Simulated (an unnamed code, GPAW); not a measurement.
# Energy-loss spectra of GeSe2 (model structure) at finite momentum

What would EELS show for GeSe2 (model structure) at finite q? The structure is a model built here, which may or may not match a known phase. The cell is first relaxed with the unnamed code.

Main program and level: GPAW 26.7.0; DFT, RPBE, plane-wave PAW (GPAW data sets), scalar-relativistic, RPA, finite momentum transfer.

This is a report of a sequence of runs, with most program output left out.

## Step 1: The starting structure

The cell holds 3 atoms: 2 Se and 1 Ge. Its edges and angles: a = 3.773 Å, b = 3.773 Å, c = 29.880 Å, α = 90.0°, β = 90.0°, γ = 90.0°. All S replaced by Se in a single layer of GeS2. Vacuum lies along c. The height across the vacuum is the one that the program set for its solve, not the one typed.

## Step 2: Relaxation

Spectra hang on bond lengths, so the cell is first brought to its minimum.

This step: DFT, RPBE, plane-wave PAW, default files, scalar-relativistic, relaxation (unnamed code).

The input, input.yaml:

```yaml
crystal:
  lattice:
    - [3.77267815, 0.0, 0.0]
    - [0.0, 3.77267815, 0.0]
    - [0.0, 0.0, 18.80997154]
  atoms:
    - { symbol: Se, position: [0.0, 0.0, 0.58080497] }
    - { symbol: Se, position: [0.5, 0.5, 0.41919503] }
    - { symbol: Ge, position: [0.0, 0.5, 0.5] }
  periodic: [true, true, false]
kpoints:
  mp_grid: { grid: [6, 6, 1] }
scf:
  occupations: { method: fermi_dirac, width: 0.05 }
hamiltonian:
  xc: rpbe
output:
  forces: true
  stress: true
  write_density: true
  write_potential: true
  elf: true
  volumetric_format: npy
relax:
  f_tol: 0.02
  max_steps: 50
  cell: {}
```

Launch:

```
> dft run input.yaml --threads 1 --pin off --max-ram 4096MiB --backend cpu --events-out ev --progress --plain --runs-dir out
```

Run time: 35 s. Hardware: 1 thread of Arm Neoverse V2, shared host; peak memory 0.52 GiB.

With the open boundary the program solves in a cell lengthened to 29.9 Å along the normal; volumes below are of that cell.

Step by step:

| step | energy less that of the first step (eV) | largest force component (eV/Å) | volume (Å³) |
| --- | --- | --- | --- |
| 1 | 0.0000 | 0.1368 | 425.28 |
| 2 | -0.0010 | 0.0934 | 422.74 |
| 3 | -0.0018 | 0.0003 | 423.85 |
| 4* | -0.0018 | 0.0002 | 423.85 |

Relaxation steps marked * repeat the geometry before them on a plane-wave basis chosen anew for their cell, so energy and pressure can jump there.

Forces are held to the 8 operations that the run works with; a distortion that breaks them can't arise in this run.

| cell as run | before | after | change |
| --- | --- | --- | --- |
| a (Å) | 3.773 | 3.766 | -0.2 % |
| b (Å) | 3.773 | 3.766 | -0.2 % |

The atoms that moved most (Å, along periodic axes as changes of fractional coordinates times the final cell, across vacuum about the mean position):

| atom | dx | dy | dz | length |
| --- | --- | --- | --- | --- |
| Se2 | 0.000 | 0.000 | -0.014 | 0.014 |
| Se1 | 0.000 | 0.000 | 0.014 | 0.014 |

Final coordinates:

```cif
data_structure
_symmetry_space_group_name_H-M 'P 1'
_symmetry_Int_Tables_number 1
_cell_length_a 3.7663
_cell_length_b 3.7663
_cell_length_c 29.8798
_cell_angle_alpha 90.000
_cell_angle_beta 90.000
_cell_angle_gamma 90.000
_cell_volume 423.85
loop_
_atom_site_label
_atom_site_type_symbol
_atom_site_fract_x
_atom_site_fract_y
_atom_site_fract_z
_atom_site_occupancy
Se1 Se 0.00000 0.00000 0.36609 1
Se2 Se 0.50000 0.50000 0.26343 1
Ge3 Ge 0.00000 0.50000 0.31476 1
```

The relaxation ends with a largest force component of 1.9e-4 eV/Å.

## Step 3: Ground state

First the ground state: is it a metal or has it a gap?

This step: DFT, RPBE, plane-wave PAW (GPAW data sets), scalar-relativistic, ground state (GPAW 26.7.0).

The cell differs from the one that the last finished run ended in (c 29.880 → 18.810 Å).

The input, gs.py:

```python
from ase import Atoms
from ase.dft.bandgap import bandgap
from gpaw import GPAW, PW, FermiDirac

atoms = Atoms(['Se', 'Se', 'Ge'],
              cell=[[3.766318010100, 0.000000000000, 0.000000000000],
                    [0.000000000000, 3.766318010100, 0.000000000000],
                    [0.000000000000, 0.000000000000, 18.809971540000]],
              scaled_positions=[[1.000000000000, 1.000000000000, 0.581540236700],
                                [0.500000000000, 0.500000000000, 0.418459763300],
                                [1.000000000000, 0.500000000000, 0.500000000000]],
              pbc=[True, True, False])
atoms.calc = GPAW(mode=PW(400), xc='RPBE', kpts={'size': (6, 6, 1), 'gamma': True},
                  occupations=FermiDirac(0.05), maxiter=150, txt='gs.txt')
print('energy (eV)', atoms.get_potential_energy())
print('Fermi level (eV)', atoms.calc.get_fermi_level())
print('valence electrons', atoms.calc.get_number_of_electrons())
print('gap (eV)', bandgap(atoms.calc, output=None)[0])
print('direct gap (eV)', bandgap(atoms.calc, direct=True, output=None)[0])
atoms.calc.write('gs.gpw')
```

Launch:

```
> OMP_NUM_THREADS=1 python gs.py
```

Numbers from this step:

```
energy                 : -11.30 eV
Fermi energy           : -1.850 eV
gap on the k-mesh      : 0.5731 eV
direct gap on the mesh : 0.8187 eV
electrons              : 16
```

There is a gap, 0.57 eV on this mesh (points off the mesh can give less).

## Step 4: Bands for the response

At the fixed density, many empty bands are solved on the mesh of the response, since the spectrum sums over them.

This step: DFT, RPBE, plane-wave PAW (GPAW data sets), scalar-relativistic, bands at fixed density (GPAW 26.7.0).

The input, nscf.py:

```python
from ase.dft.bandgap import bandgap
from gpaw import GPAW, FermiDirac

calc = GPAW('gs.gpw').fixed_density(kpts={'size': (18, 18, 1), 'gamma': True}, nbands=56, convergence={'bands': 50},
                                    occupations=FermiDirac(0.001), txt='nscf.txt')
print('gap (eV)', bandgap(calc, output=None)[0])
print('direct gap (eV)', bandgap(calc, direct=True, output=None)[0])
print('top band over the Fermi level (eV)', min(calc.get_eigenvalues(kpt=k)[49] for k in range(len(calc.get_ibz_k_points()))) - calc.get_fermi_level())
calc.write('full.gpw', mode='all')
```

Launch:

```
> OMP_NUM_THREADS=1 python nscf.py
```

## Step 5: Loss at finite momentum

The inverse dielectric function at finite momentum is what electrons and inelastic X-rays measure.

This step: DFT, RPBE, plane-wave PAW (GPAW data sets), scalar-relativistic, RPA, finite momentum transfer (GPAW 26.7.0).

The input, eels.py:

```python
import numpy as np
from gpaw.response.df import DielectricFunction

df = DielectricFunction('full.gpw', frequencies={'type': 'nonlinear', 'domega0': 0.03, 'omega2': 8},
                        ecut=30,
                        eta=0.1,
                        nbands=50,
                        truncation='2D',
                        txt='df.txt')
for i, q_c in enumerate([[0.0555555556, 0.0555555556, 0.0000000000], [0.1111111111, 0.1111111111, 0.0000000000], [0.2222222222, 0.2222222222, 0.0000000000], [0.3333333333, 0.3333333333, 0.0000000000], [0.5000000000, 0.5000000000, 0.0000000000]]):
    df.get_eels_spectrum(xc='RPA', q_c=np.array(q_c), filename=f'eels_{i}.csv')
```

Launch:

```
> OMP_NUM_THREADS=1 python eels.py
```

Read-outs, printed or worked out from the files:

| Quantity | Value |
| --- | --- |
| centre of weight of the strongest loss peak in the window | 10.38 eV |

The loss function −Im 1/ε(q,E) has structure finer than the step of the table below, so its rows give means over 0.5 eV, whole bins alone (the curve runs from 0 to 17.1 eV). Peaks (eV: height): q = 0.13 Å⁻¹ 5.66: 0.687, 9.96: 1.10, 11.25: 1.06; q = 0.26 Å⁻¹ 11.63: 0.730, 13.00: 0.753; q = 0.52 Å⁻¹ 14.49: 0.526; q = 0.79 Å⁻¹ 14.87: 0.401.

The momentum lies along (0.71, 0.71, 0.00); shown as far as the bands summed reach, 17 eV; for a sheet the height is as the program scales it. Loss function −Im 1/ε(q,E) against energy loss; means over each step:

| energy loss (eV) | q = 0.13 Å⁻¹ | q = 0.26 Å⁻¹ | q = 0.52 Å⁻¹ | q = 0.79 Å⁻¹ | q = 1.18 Å⁻¹ |
| --- | --- | --- | --- | --- | --- |
| 0.5 | 0.00411 | 0.00149 | 5.3e-4 | 3.1e-4 | 1.6e-4 |
| 1.0 | 0.0410 | 0.00953 | 0.00156 | 8.1e-4 | 4.6e-4 |
| 1.5 | 0.0625 | 0.0341 | 0.00659 | 0.00256 | 8.1e-4 |
| 2.0 | 0.0233 | 0.0182 | 0.0188 | 0.00657 | 0.00128 |
| 2.5 | 0.0305 | 0.0186 | 0.0175 | 0.0137 | 0.00222 |
| 3.0 | 0.0402 | 0.0250 | 0.0180 | 0.0126 | 0.00481 |
| 3.5 | 0.114 | 0.0408 | 0.0206 | 0.0140 | 0.00608 |
| 4.0 | 0.266 | 0.0873 | 0.0306 | 0.0208 | 0.0108 |
| 4.5 | 0.291 | 0.136 | 0.0453 | 0.0277 | 0.0172 |
| 5.0 | 0.538 | 0.204 | 0.0729 | 0.0339 | 0.0262 |
| 5.5 | 0.634 | 0.290 | 0.113 | 0.0624 | 0.0403 |
| 6.0 | 0.531 | 0.303 | 0.147 | 0.0942 | 0.0509 |
| 6.5 | 0.548 | 0.311 | 0.188 | 0.110 | 0.0560 |
| 7.0 | 0.525 | 0.313 | 0.210 | 0.127 | 0.0588 |
| 7.5 | 0.590 | 0.315 | 0.184 | 0.147 | 0.0690 |
| 8.0 | 0.657 | 0.330 | 0.186 | 0.148 | 0.0647 |
| 8.5 | 0.902 | 0.440 | 0.237 | 0.138 | 0.0786 |
| 9.0 | 0.891 | 0.528 | 0.295 | 0.176 | 0.0875 |
| 9.5 | 0.969 | 0.522 | 0.288 | 0.195 | 0.0896 |
| 10.0 | 1.06 | 0.625 | 0.271 | 0.188 | 0.0945 |
| 10.5 | 0.880 | 0.635 | 0.365 | 0.191 | 0.111 |
| 11.0 | 0.937 | 0.666 | 0.355 | 0.213 | 0.123 |
| 11.5 | 0.922 | 0.715 | 0.366 | 0.250 | 0.145 |
| 12.0 | 0.766 | 0.663 | 0.395 | 0.260 | 0.147 |
| 12.5 | 0.778 | 0.633 | 0.364 | 0.240 | 0.144 |
| 13.0 | 0.744 | 0.720 | 0.388 | 0.254 | 0.148 |
| 13.5 | 0.542 | 0.657 | 0.426 | 0.282 | 0.154 |
| 14.0 | 0.492 | 0.613 | 0.466 | 0.313 | 0.186 |
| 14.5 | 0.444 | 0.545 | 0.517 | 0.363 | 0.204 |
| 15.0 | 0.434 | 0.513 | 0.494 | 0.382 | 0.198 |
| 15.5 | 0.394 | 0.496 | 0.414 | 0.329 | 0.188 |
| 16.0 | 0.343 | 0.436 | 0.385 | 0.304 | 0.189 |
| 16.5 | 0.305 | 0.391 | 0.394 | 0.320 | 0.216 |

## Step 6: A changed input

In this try the input is made faulty on purpose, to show what that does.

The input, eels.py:

```python
import numpy as np
from gpaw.response.df import DielectricFunction

df = DielectricFunction('full.gpw', frequencies={'type': 'nonlinear', 'domega0': 0.03, 'omega2': 8},
                        ecut=30,
                        eta=0.1,
                        nbands=50,
                        truncation='2D',
                        txt='df.txt')
for i, q_c in enumerate([[0.0137000000, 0.0000000000, 0.0000000000]]):
    df.get_eels_spectrum(xc='RPA', q_c=np.array(q_c), filename=f'eels_{i}.csv')
```

Launch:

```
> OMP_NUM_THREADS=1 python eels.py
```

The run ended with an error.

The program's message: “ValueError: Requested k-point is not on the grid. Please check that your q-points of interest are commensurate with the k-point grid.”

The fault put into the input: a momentum transfer that is no difference of mesh points.

The base run's input doesn't have this fault.

## Step 7: Outcome

| Property | Result |
| --- | --- |
| centre of weight of the strongest loss peak in the window (loss at finite momentum, q = 0.13 per Å) | 10.4 eV |

In words: At q = 0.13 Å⁻¹ the loss function has distinct maxima near 8.6 eV, 10.0 eV, 11.3 eV and 12.8 eV. Heights and fine structure depend on the k-mesh and the broadening typed. The window ends at 17 eV, and stronger loss can lie above it. Excitons are missing, and the RPBE gap shifts the onset of loss. Besides steps told in other documents, this task had 1 step that the program refused or didn't finish; those not told in a step above aren't shown.

[Machine, clock and banner lines and Python warnings are left out of the logs.]

[Logs are printed without paths, hosts, clocks, repeated set-up lines and the standing remarks that a program may print on its own settings, such as how far it seeks lower states.]

[Hosts, paths, dates, database ids (printed as entryN), source tags and the programs' standing remarks are cut or masked in the printed files.]
